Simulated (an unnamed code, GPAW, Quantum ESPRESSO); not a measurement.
# Bands by layer and vacuum level of monolayer T-SnSe2

Wanted: the bands by layer, the work function or ionisation potential, and valence spectra of monolayer T-SnSe2. Spin–orbit coupling is left out of the bands unless a step names it.

Method: DFT, PBE, plane-wave PAW, default files, scalar-relativistic, in the first sound run; inputs show where later runs differ, in the unnamed code, Quantum ESPRESSO 7.5 and GPAW 26.7.0.

Report form: the programs' logs are mostly left out.

### 1. Starting point

The structure is trigonal, space group P-3m1 (No. 164). Conventional cell: a = 3.811 Å, b = 3.811 Å, c = 6.136 Å, α = 90.00°, β = 90.00°, γ = 120.00°. Sn has 6 Se at 2.68 Å nearest. Nearest to Se lie 3 Sn at 2.68 Å. Farther neighbours and most contacts between anions are not listed.

### 2. The crystal that the slab is cut from

The crystal itself, as given and without relaxation, is the reference for what the surface changes.

input.yaml

```yaml
crystal:
  lattice:
    - [3.811, 0.0, 0.0]
    - [-1.9055, 3.3004228138, 0.0]
    - [0.0, 0.0, 6.136]
  atoms:
    - { symbol: Sn, position: [0.0, 0.0, 0.0] }
    - { symbol: Se, position: [0.6666666667, 0.3333333333, 0.751] }
    - { symbol: Se, position: [0.3333333333, 0.6666666667, 0.249] }
kpoints:
  mp_grid: { grid: [12, 12, 6] }
scf:
  occupations: { method: fermi_dirac, width: 0.02 }
  n_extra_bands: 12
hamiltonian:
  xc: pbe
  pseudopotentials: { kind: paw }
output:
  forces: true
  stress: true
  efg: { contact_densities: true }
  dos:
    projected: true
    de: 0.05
    e_range: [-30, 12]
    nscf_kmesh: { grid: [12, 12, 8] }
```

Started as:

```sh
$ dft run input.yaml --threads 8 --pin off --max-ram 14336MiB --backend cpu --events-out ev --progress --plain --runs-dir out
```

Run time: 2.8 s. Hardware: 8 threads of AMD EPYC 9B14 (Zen 4), shared host; peak memory 0.71 GiB; 17 s of CPU time.

This step gave:

| Item | Value |
| --- | --- |
| free energy | -16963.2745 eV |
| Fermi energy | 8.510 eV |
| symmetry operations | 12 |
| pressure | 5.533 GPa |
| gap on the k-mesh | 0.7245 eV |
| zero of energy | valence-band maximum |
| share of occupied states in no projected shell | 0.0048 of the occupied states in the window |

Maxima picked by a test of local sharpness, so broad peaks and shoulders can be missing; peaks within 0.45 eV of a curve's cut are left out. Valence peaks, by row:

```tsv
photon energy (eV)	binding energy (eV)	height (% of the maximum within 13 eV)	main shell	its share (%)
21.2	7.185	15.11	Se 4p	99.25
21.2	6.135	9.947	Se 4p	98.82
21.2	4.235	35.78	Se 4p	86.82
21.2	2.685	59.24	Se 4p	91.04
21.2	0.5853	100	Se 4p	99.16
150	21.29	276.8	Sn 4d	99.37
150	11.94	100	Se 4s	96.3
150	7.185	26.83	Sn 5s	52.1
150	4.235	22.67	Se 4p	76.28
150	2.685	36.26	Se 4p	82.81
150	0.5853	57.18	Se 4p	96.55
1487	21.29	1640	Sn 4d	99.88
1487	11.94	100	Se 4s	91.7
1487	7.185	30.48	Sn 5s	49.7
1487	4.235	30.83	Se 4p	72.04
1487	2.685	48.48	Se 4p	79.54
1487	0.5853	74.68	Se 4p	94.95
5415	21.29	402.1	Sn 4d	99.63
5415	11.94	100	Se 4s	94.74
5415	7.185	27.75	Sn 5s	66.2
5415	4.235	17.44	Se 4p	58.14
5415	2.685	26.08	Se 4p	67.51
5415	0.5853	34.87	Se 4p	92.84
```

The spectra weight each projected shell by its atomic cross section (Dirac–Hartree–Slater) and angular factor, for unpolarised light with the analyser at 90° from the beam. Broadening, on top of any smearing of the DOS itself: a Gaussian of 0.45 eV and a Lorentzian of 0.2 eV plus 0 times the binding energy (full widths), Fermi edge at 300 K. Curves are cut 10 eV under the photon energy, above any shell that the free atom's threshold puts out of reach, or at the lower edge of the window: 10.8 eV at 21.2 eV, 22.9 eV at 150 eV, 22.9 eV at 1486.7 eV and 22.9 eV at 5414.7 eV. Dipole terms alone, which is rough above 3 keV; no background, satellites or final-state effects.

How the area divides among the shells (%):

```tsv
shell	21.2 eV	150 eV	1486.7 eV	5414.7 eV
Sn 5s	0.0	4.8	1.8	5.9
Sn 5p	5.3	2.3	1.7	3.6
Sn 4d	0.0	36.0	74.3	49.1
Se 4s	0.0	27.5	9.1	25.3
Se 4p	94.7	29.5	13.1	16.2
```

Cross sections used, in Mb an electron:

```tsv
shell	21.2 eV	150 eV	1486.7 eV	5414.7 eV
Sn 5s	0.0091	0.020	6.1e-4	5.4e-5
Sn 5p	0.64	0.0077	3.7e-4	2.2e-5
Sn 4d	-	0.036	0.0037	7.0e-5
Se 4s	-	0.040	0.0011	8.1e-5
Se 4p	2.0	0.021	6.9e-4	2.4e-5
```

### 3. Relaxation

System of this step: SnSe2. The cell holds 3 atoms: 2 Se and 1 Sn. Cell: a = 3.811 Å, b = 3.811 Å, c = 18.056 Å, α = 90.0°, β = 90.0°, γ = 120.0°. It derives from SnSe2. How the cell was made: sheets cut from a layered crystal; 1 sheet. Regions: L1, 1 atom (1 Se); L2, 1 atom (1 Sn); L3, 1 atom (1 Se). Vacuum lies along c.

The cut or typed positions aren't at rest, and spectra shift with geometry, so the relaxation comes first. A dispersion term is on.

input.yaml

```yaml
crystal:
  lattice:
    - [3.811, 0.0, 0.0]
    - [-1.9055, 3.300422814, 0.0]
    - [0.0, 0.0, 18.055728]
  atoms:
    - { symbol: Se, position: [0.333333333, 0.666666667, 0.584619352] }
    - { symbol: Sn, position: [0.0, 0.0, 0.5] }
    - { symbol: Se, position: [0.666666667, 0.333333333, 0.415380648] }
kpoints:
  mp_grid: { grid: [6, 6, 1] }
scf:
  occupations: { method: fermi_dirac, width: 0.02 }
  n_extra_bands: 8
hamiltonian:
  xc: pbe
  pseudopotentials: { kind: paw }
  dispersion: d3bj
output:
  forces: true
  write_potential: true
  volumetric_format: []
relax:
  f_tol: 0.03
  max_steps: 45
  cell: { fix: [c, alpha, beta] }
```

Run time: 2.4 s. Hardware: 8 threads; peak memory 0.7 GiB.

Step by step:

```tsv
step	energy less that of the first step (eV)	largest force component (eV/Å)	pressure (GPa)	volume (Å³)
1	0.0000	0.7792	1.19	227.10
2	0.0765	1.0690	-1.24	227.03
3	-0.0588	0.0716	-0.11	229.42
4	-0.0594	0.0046	-0.01	229.22
5*	-0.0595	0.0048	-0.01	229.22
```

Relaxation steps marked * repeat the geometry before them on a plane-wave basis chosen anew for their cell, so energy and pressure can jump there. Relaxation step 2 was tried and not accepted.

Forces are held to the 12 operations that the run works with; a distortion that breaks them can't arise in this run.

```tsv
cell as run	before	after	change
a (Å)	3.811	3.829	+0.5 %
b (Å)	3.811	3.829	+0.5 %
```

The atoms that moved most (Å, along periodic axes as changes of fractional coordinates times the final cell, across vacuum about the mean position):

```tsv
atom	dx	dy	dz	length
Se1	0.000	0.000	0.071	0.071
Se3	0.000	0.000	-0.071	0.071
```

Final coordinates:

```xyz
3
Lattice="3.8287 0.0000 0.0000 -1.9143 3.3157 0.0000 0.0000 0.0000 18.0557" Properties=species:S:1:pos:R:3
Se    0.0000    2.2105   10.6267
Sn    0.0000    0.0000    9.0279
Se    1.9143    1.1052    7.4291
```

Numbers from this step:

| Item | Value |
| --- | --- |
| free energy | -16964.1242 eV |
| Fermi energy | -0.8640 eV |
| pressure | -0.01416 GPa |
| gap on the k-mesh | 0.7848 eV |
| ionisation potential, upper face | 5.979 eV |
| upper vacuum level less the lowest empty level (Kohn–Sham affinity) | 5.194 eV |
| ionisation potential, lower face | 5.979 eV |

The relaxation ends with a largest force component of 0.0048 eV/Å.

### 4. Bands by layer

The main run: bands along the zone's path, the projected DOS and the planar potential.

input.yaml

```yaml
crystal:
  lattice:
    - [3.8286823885, 0.0, 0.0]
    - [-1.9143411942, 3.3157362114, 0.0]
    - [0.0, 0.0, 18.055728]
  atoms:
    - { symbol: Se, position: [0.3333333333, 0.6666666667, 0.5885486544] }
    - { symbol: Sn, position: [0.0, 0.0, 0.5] }
    - { symbol: Se, position: [0.6666666667, 0.3333333333, 0.4114513456] }
kpoints:
  mp_grid: { grid: [12, 12, 1] }
scf:
  occupations: { method: fermi_dirac, width: 0.02 }
  n_extra_bands: 8
hamiltonian:
  xc: pbe
  pseudopotentials: { kind: paw }
output:
  forces: true
  write_potential: true
  volumetric_format: []
  efg: { contact_densities: true }
  dos:
    projected: true
    de: 0.05
    e_range: [-30, 12]
    method: { smearing: { sigma: 0.12, scheme: gaussian } }
  eigenstates:
    kpoints:
      - [0.33333333, 0.33333333, 0.0]
      - [0.31666667, 0.31666667, 0.0]
      - [0.3, 0.3, 0.0]
      - [0.28333333, 0.28333333, 0.0]
      - [0.26666667, 0.26666667, 0.0]
      - [0.25, 0.25, 0.0]
      # [... 40 more points ...]
      - [0.36666667, 0.26666667, 0.0]
      - [0.35, 0.3, 0.0]
    e_range: [-8.0, 6.0]
    unfold:
      supercell_matrix: [[1, 0, 0], [0, 1, 0], [0, 0, 1]]
      layers:
        axis: 3
        edges: [0.189915, 0.433588, 0.46677, 0.53323, 0.566412, 0.810085]
```

Wall time 2.5 s (8 threads); peak memory 0.89 GiB.

This step gave:

| Quantity | Value |
| --- | --- |
| free energy | -16963.3787 eV |
| Fermi energy | -0.8621 eV |
| gap on the k-mesh | 0.7845 eV |
| share of occupied states in no projected shell | 0.0047 of the occupied states in the window |
| ionisation potential, upper face | 5.984 eV |
| upper vacuum level less the lowest empty level (Kohn–Sham affinity) | 5.199 eV |
| ionisation potential, lower face | 5.984 eV |

A(k,E), total over k along the path and E. Zero: valence-band maximum.

Ten even steps from '0' (0.0 eV⁻¹) to '9' (3.8 eV⁻¹), each cell a mean:
```
863114422331101464123334437878
001333466458886400000000120000
000000001320001334433433200000
000000000023332000000000000000
000000000000100000000000000000
000133443430002343000000000000
442210000004341001320000003444
000000000000000000013332330000
000000000000000000000011000000
000000002578984344343432100000
744433685338688624344444677567
133334333795447695100000000221
000033104400000314654221000000
002310263000000031034555773100
332245510000000002200000013533
986543000000000000231000000269
001100000000000000003433434310
000000000000000000000000000000
000000000011111000000000000000
000000333322222333410000000000
000242000000000000023200000000
443200000000000000000133333344
```
Columns: k along the path (Å⁻¹) from 0 to 2.59; rows upwards: E (eV) from -7.29 to 5.37.

A(k,E), top over k along the path and E. Zero: valence-band maximum.

Ten even steps from '0' (0.00 eV⁻¹) to '9' (1.29 eV⁻¹), each cell a mean:
```
652113311210001243123334335656
001222244224443200000000120000
000000001210001223222322100000
000000000012221000000000000000
000000000000000000000000000000
000123333320002232000000000000
442200000003230001310000003444
000000000000000000013322330000
000000000000000000000011000000
000000002579985344444432100000
644423785337677623343344677557
134344333684446584100000000221
000023103300000213643211000000
002310152000000021033444653100
332133410000000002100000012433
764332000000000000120000000257
001000000000000000002323333210
000000000000000000000000000000
000000000001110000000000000000
000000122221112222200000000000
000121000000000000012100000000
111100000000000000000011111111
```
Columns: k along the path (Å⁻¹) from 0 to 2.59; rows upwards: E (eV) from -7.29 to 5.37.

A(k,E), middle over k along the path and E. Zero: valence-band maximum.

Ten even steps from '0' (0.00 eV⁻¹) to '9' (1.41 eV⁻¹), each cell a mean:
```
763113212330001453012222226777
001333354358986300000000010000
000000001210001222211111100000
000000000001111000000000000000
000000000000000000000000000000
000112222210001121000000000000
221100000002220000210000001222
000000000000000000012221220000
000000000000000000000000000000
000000000112211000000000000000
211100111013232201111111111112
011000111231112232000000000000
000011002200000101222110000000
000100131000000010011233441000
011133300000000001100000002210
654321000000000000120000000146
000000000000000000001212212100
000000000000000000000000000000
000000000001111000000000000000
000000233322122333310000000000
000242000000000000023200000000
443200000000000000000133333444
```
Columns: k along the path (Å⁻¹) from 0 to 2.59; rows upwards: E (eV) from -7.29 to 5.37.

Peaks of A(k,E) at the labelled points: for each region the eleven nearest the zero at most, each over 6 % of that point's highest, and the highest may be left out; weight and spread sum the levels within three half widths or 0.3 eV, so near peaks share levels. Peaks of the spectral function, the first 40 of 66 rows:

```tsv
point	weight on	E (eV)	A (1/eV)	weight near the peak	rms spread of levels (eV)
K	total	-7.07	6.265	1	0
K	total	-3.61	12.56	2	0
K	total	-3.25	6.604	1	0
K	total	-0.87	12.29	2	0
K	total	1.81	6.345	1	0
K	total	5.23	12.68	2	0
K	top	-7.07	0.78	0.124	0
K	top	-3.61	3.117	0.495	0
K	top	-3.25	2.103	0.321	0
K	top	-0.87	4.108	0.669	0
K	top	1.81	2.207	0.348	0
K	top	5.23	3.2	0.505	0
K	middle	-7.07	2.49	0.398	0
K	middle	-3.61	3.265	0.524	0
K	middle	-3.25	0.448	0.061	0
K	middle	-0.87	1.46	0.238	0
K	middle	1.81	1.221	0.192	0
K	middle	5.23	4.166	0.657	0
Γ	total	-5.63	6.348	1	0
Γ	total	-1.15	6.455	1	0
Γ	total	-0.45	12.89	2	0
Γ	total	-0.05	12.54	2	0
Γ	total	1.61	6.344	1	0
Γ	total	3.13	6.398	1	0
Γ	total	4.63	12.44	2	0
Γ	top	-5.63	1.612	0.254	0
Γ	top	-1.15	2.008	0.311	0
Γ	top	-0.45	3.957	0.613	0
Γ	top	-0.05	4.288	0.686	0
Γ	top	1.61	1.453	0.229	0
Γ	top	3.13	1.389	0.217	0
Γ	top	4.63	2.003	0.321	0
Γ	middle	-5.63	2.163	0.341	0
Γ	middle	-1.15	0.726	0.112	0
Γ	middle	-0.45	1.615	0.252	0
Γ	middle	-0.05	1.059	0.167	0
Γ	middle	1.61	1.223	0.193	0
Γ	middle	3.13	1.101	0.172	0
Γ	middle	4.63	5.128	0.827	0
M	total	-6.97	6.182	1	0
```

The DOS has structure finer than the step of the table below, so its rows give means over 1 eV, whole bins alone (the curve runs from -23.0 to 6.98 eV). Peaks (eV: height): total -21.1: 41.7, -11.6: 5.49, -0.7: 5.43, 5.4: 5.58; Se 4p -3.0: 1.61, -2.4: 2.85, -0.7: 5.17, 5.4: 1.59; Se 4s -11.6: 4.94; Sn 5p -3.0: 0.689, -2.4: 0.945, 4.5: 1.57, 5.3: 2.52; Sn 5s -13.3: 0.190, -6.9: 1.45, 1.9: 0.812, 2.2: 0.513.

The DOS by E, zero at the valence-band maximum; means over each step; values in states/eV/cell:

```tsv
E (eV)	total	Se 4p	Se 4s	Sn 5p	Sn 5s	Sn 4d
-22	0.00320	1.2e-5	1.5e-5	0	0	0.00317
-21	10.00	0.0202	0.0139	0.00206	2.2e-4	9.96
-20	0	0	0	0	0	0
-19	0	0	0	0	0	0
-18	0	0	0	0	0	0
-17	0	0	0	0	0	0
-16	0	0	0	0	0	0
-15	0	0	0	0	0	0
-14	0.0266	9.6e-4	0.0178	6.1e-4	0.00723	0
-13	0.822	0.0313	0.551	0.0921	0.146	3.6e-4
-12	2.84	0.0257	2.36	0.374	0.0657	0.0123
-11	0.311	0.00135	0.282	0.0192	0.00506	0.00248
-10	0	0	0	0	0	0
-9	0	0	0	0	0	0
-8	0	0	0	0	0	0
-7	1.04	0.353	0.0755	6.2e-4	0.608	7.5e-4
-6	0.945	0.315	0.202	3.8e-4	0.422	4.5e-4
-5	0.0192	0.00895	0.00330	0.00285	0.00390	0
-4	1.34	0.823	0.0471	0.449	0.00131	0.00111
-3	1.64	1.10	0.0555	0.450	0.0174	0.00173
-2	2.17	1.60	0.0526	0.477	0.0167	0.00179
-1	3.36	3.13	0.0225	0.149	0.0163	0.00937
0	1.48	1.42	0.00370	0.0248	0.00163	0.00507
1	0.567	0.339	0.00378	0.0145	0.185	3.4e-4
2	1.43	0.886	0.0104	0.0361	0.459	4.5e-4
3	0.0386	0.00440	0.00658	0.0241	8.8e-4	0
4	1.15	0.240	0.108	0.686	0.00546	7.5e-5
5	3.16	0.852	0.106	1.62	0.00305	1.5e-4
6	3.36	0.534	0.0351	0.923	0.00327	8.4e-5
```

Simulated valence spectra by photon energy, shown to 13 eV, since a deeper line would dwarf them at some energies; the 100 % can be that line's tail at the edge; this run's widths, added to any smearing of the DOS itself: Gaussian 0.35 eV, Lorentzian 0.1 eV plus 0.08 an eV of depth. Table of intensity by binding energy, zero at the valence-band maximum; values in % of the maximum within 13 eV:

```tsv
binding energy (eV)	21.2 eV	60 eV	600 eV	1486.7 eV	9251.7 eV
-1.0	1.53	9.75	2.74	2.52	1.67
-0.5	3.61	12.0	4.86	4.63	3.10
0.0	31.1	37.4	31.9	31.6	20.9
0.5	94.5	95.1	94.5	94.4	63.0
1.0	82.0	82.7	82.7	83.0	57.1
1.5	35.2	41.0	37.1	37.7	28.2
2.0	41.8	47.0	44.5	45.7	36.2
2.5	46.9	52.7	50.6	52.4	42.9
3.0	31.5	41.1	35.2	36.6	30.8
3.5	25.5	37.1	29.3	30.5	26.1
4.0	23.3	35.5	27.2	28.3	24.7
4.5	9.97	24.5	13.5	13.9	12.9
5.0	3.93	21.0	8.20	8.37	9.53
5.5	5.40	27.0	13.9	15.0	21.6
6.0	7.60	33.8	20.4	22.6	35.2
6.5	8.42	36.6	22.4	24.8	39.6
7.0	7.71	36.1	20.4	22.4	35.5
7.5	2.93	28.2	9.93	10.3	14.5
8.0	1.22	26.8	6.60	6.40	7.64
8.5	0.713	28.1	6.09	5.74	6.34
9.0	0.490	30.4	6.45	6.07	6.72
9.5	0.367	33.7	7.43	7.13	8.37
10.0	0.289	38.4	9.38	9.33	12.0
10.5	0.236	46.0	13.6	14.2	20.5
11.0	-	62.0	24.3	26.9	43.3
11.5	-	89.8	44.8	51.4	87.5
12.0	-	96.4	48.8	56.0	95.5
12.5	-	85.9	36.8	41.3	68.0
```

Maxima picked by a test of local sharpness, so broad peaks and shoulders can be missing; peaks within 0.45 eV of a curve's cut are left out. Valence peaks, by row:

```tsv
photon energy (eV)	binding energy (eV)	height (% of the maximum within 13 eV)	main shell	its share (%)
21.2	6.744	8.874	Se 4p	98.34
21.2	2.344	50.5	Se 4p	91.1
21.2	0.6443	100	Se 4p	99.08
60	21.09	4856	Sn 4d	99.99
60	11.84	98	Sn 4d	58.02
60	6.744	37.96	Sn 4d	54.08
60	2.344	55.26	Se 4p	58.75
60	0.6443	100	Se 4p	69.91
600	21.09	626.4	Sn 4d	99.91
600	11.79	50.68	Se 4s	79.01
600	6.694	23.15	Sn 5s	37.11
600	2.344	54.1	Se 4p	80.93
600	0.6443	100	Se 4p	94.28
1487	21.09	464.3	Sn 4d	99.86
1487	11.79	58.38	Se 4s	83.71
1487	6.694	25.64	Sn 5s	42.58
1487	2.344	55.97	Se 4p	78.52
1487	0.6943	100	Se 4p	94.56
9252	21.09	119.8	Sn 4d	99.16
9252	11.79	100	Se 4s	92.4
9252	6.694	41.12	Sn 5s	65.24
9252	2.344	45.42	Se 4p	63.4
9252	0.6943	67.22	Se 4p	92.16
```

From the valence-band maximum. Planar mean, electrostatic potential against z:

```tsv
z (Å)	planar mean, electrostatic potential (eV)
0.0	5.98
0.5	5.98
1.0	5.98
1.5	5.98
2.0	5.98
2.5	5.98
3.0	5.98
3.5	5.98
4.0	5.98
4.5	5.98
5.0	5.95
5.5	5.85
6.0	5.38
6.5	3.24
7.0	-0.824
7.5	-2.14
8.0	-3.40
8.5	-3.25
9.0	-0.822
9.5	-2.99
10.0	-3.58
10.5	-2.25
11.0	-1.05
11.5	2.68
12.0	5.28
12.5	5.82
13.0	5.95
13.5	5.98
14.0	5.98
14.5	5.98
15.0	5.98
15.5	5.98
16.0	5.98
16.5	5.98
17.0	5.98
17.5	5.98
```

Shapes are the site's partial DOS without matrix elements, which overweights lines from ligand s bands. The intensity by emission energy less the core level's binding energy, zero at the valence-band maximum; read off at these points; values in % of the unpolarised maximum:

```tsv
emission energy less the core level's binding energy (eV)	Se K-beta valence	Se K-beta valence, E along x	Se K-beta valence, E along y	Se K-beta valence, E along z	Se L3-N1
-23	0.704	0.689	0.689	0.732	1.10
-22	0.835	0.819	0.819	0.868	1.44
-21	0.944	0.926	0.926	0.979	1.81
-20	0.982	0.963	0.963	1.02	2.04
-19	1.03	1.01	1.01	1.07	2.49
-18	1.13	1.10	1.10	1.18	3.29
-17	1.28	1.25	1.25	1.34	4.68
-16	1.50	1.46	1.46	1.59	7.27
-15	1.83	1.76	1.76	1.98	12.8
-14	2.32	2.20	2.20	2.56	27.1
-13	2.93	2.78	2.78	3.21	59.6
-12	3.46	3.36	3.36	3.64	98.6
-11	4.03	4.02	4.02	4.04	63.8
-10	5.08	5.17	5.17	4.88	25.3
-9	7.11	7.40	7.40	6.53	12.9
-8	11.1	11.8	11.8	9.69	9.22
-7	17.4	18.3	18.3	15.5	11.3
-6	22.8	22.6	22.6	23.0	14.2
-5	30.2	30.5	30.5	29.5	8.16
-4	46.6	48.1	48.1	43.4	6.93
-3	66.6	66.7	66.7	66.5	7.03
-2	85.2	81.5	81.5	92.4	5.84
-1	99.8	90.4	90.4	119	3.64
0	75.4	71.1	71.1	84.0	1.93
1	36.6	35.3	35.3	39.3	1.17
```

Sums over each group's atoms; left-over states aren't shared out by site. Site centres, by row:

```tsv
group	element	shell	occupied states	centre of occupied part (eV)	centre up to the window's top (eV)
layer 1	Se	4s	1.843	-11.15	-10.06
layer 1	Se	4p	4.418	-2.099	-0.651
layer 2	Sn	5s	1.312	-7.4	-4.331
layer 2	Sn	5p	2.042	-5.016	1.266
layer 2	Sn	4d	9.998	-21.06	-21.06
layer 3	Se	4s	1.843	-11.15	-10.06
layer 3	Se	4p	4.418	-2.099	-0.651
```

Recipe: projected DOS times atomic cross section and asymmetry factor (unpolarised light, 45° from the beam), occupied states only, Fermi edge at 300 K, a Lorentzian width of 0.1 eV growing by 0.08 eV per eV of binding energy, and a resolution of 0.35 eV. Each atom is damped by exp[−depth/(λ cos θ)], θ = 0° from the normal, λ from the universal curve. Curves are cut 10 eV under the photon energy, above any shell that the free atom's threshold puts out of reach, or at the lower edge of the window: 10.6 eV at 21.2 eV, 23 eV at 60 eV, 23 eV at 600 eV, 23 eV at 1486.7 eV and 23 eV at 9251.7 eV. Matrix elements of the solid and inelastic losses aren't modelled, nor non-dipole terms, which matter above 3 keV.

Share of each shell in the spectrum's area (%), by photon energy:

```tsv
shell	21.2 eV	60 eV	600 eV	1486.7 eV	9251.7 eV
Se 4s	0.0	0.7	5.1	7.7	30.1
Se 4p	94.8	1.1	10.2	12.7	17.2
Sn 5s	0.1	0.1	1.0	1.6	7.9
Sn 5p	5.2	0.2	1.0	1.5	4.2
Sn 4d	0.0	97.8	82.8	76.5	40.6
```

Regions along c: top from 10.2 to 14.6 Å, middle from 8.4 to 9.6 Å.

States with weight above 0.08 nearest the zero at K of the zone, within the window kept, -7.1 to 5.4 eV (levels that the program groups as degenerate share a row):

```tsv
E (eV)	weight, total	weight, top	weight, middle
-7.07	1.00	0.12	0.40
-3.62	2.00	0.49	0.52
-3.25	1.00	0.32	0.06
-0.86	2.00	0.67	0.24
1.80	1.00	0.35	0.19
5.23	2.00	0.51	0.66
```

States with weight above 0.08 nearest the zero at Γ of the zone, within the window kept, -7.1 to 5.4 eV (levels that the program groups as degenerate share a row):

```tsv
E (eV)	weight, total	weight, top	weight, middle
-5.64	1.00	0.25	0.34
-1.16	1.00	0.31	0.11
-0.45	2.00	0.61	0.25
-0.06	2.00	0.69	0.17
1.60	1.00	0.23	0.19
3.12	1.00	0.22	0.17
4.63	2.00	0.32	0.83
```

States with weight above 0.08 nearest the zero at M of the zone, within the window kept, -7.1 to 5.4 eV (levels that the program groups as degenerate share a row):

```tsv
E (eV)	weight, total	weight, top	weight, middle
-6.97	1.00	0.16	0.36
-4.37	1.00	0.27	0.19
-2.31	1.00	0.29	0.21
-2.18	1.00	0.24	0.22
-0.74	1.00	0.32	0.14
-0.34	1.00	0.38	0.04
0.79	1.00	0.28	0.23
4.09	1.00	0.26	0.15
5.36	1.00	0.31	0.20
```

The largest force component on a free atom is 0.085 eV/Å. The relaxation held a dispersion term that this run leaves out, so the two needn't agree; the term doesn't enter the levels.

[end of part 1 of 3]

[Logs are printed without paths, hosts, clocks, repeated set-up lines and the standing remarks that a program may print on its own settings, such as how far it seeks lower states.]

[Hosts, paths, dates, database ids (printed as entryN), source tags and the programs' standing remarks are cut or masked in the printed files.]

[Maps of the electrostatic potential energy from the unnamed code leave out the sawtooth potential of an applied field or a dipole correction, so their vacuum need not be flat; work functions include it.]
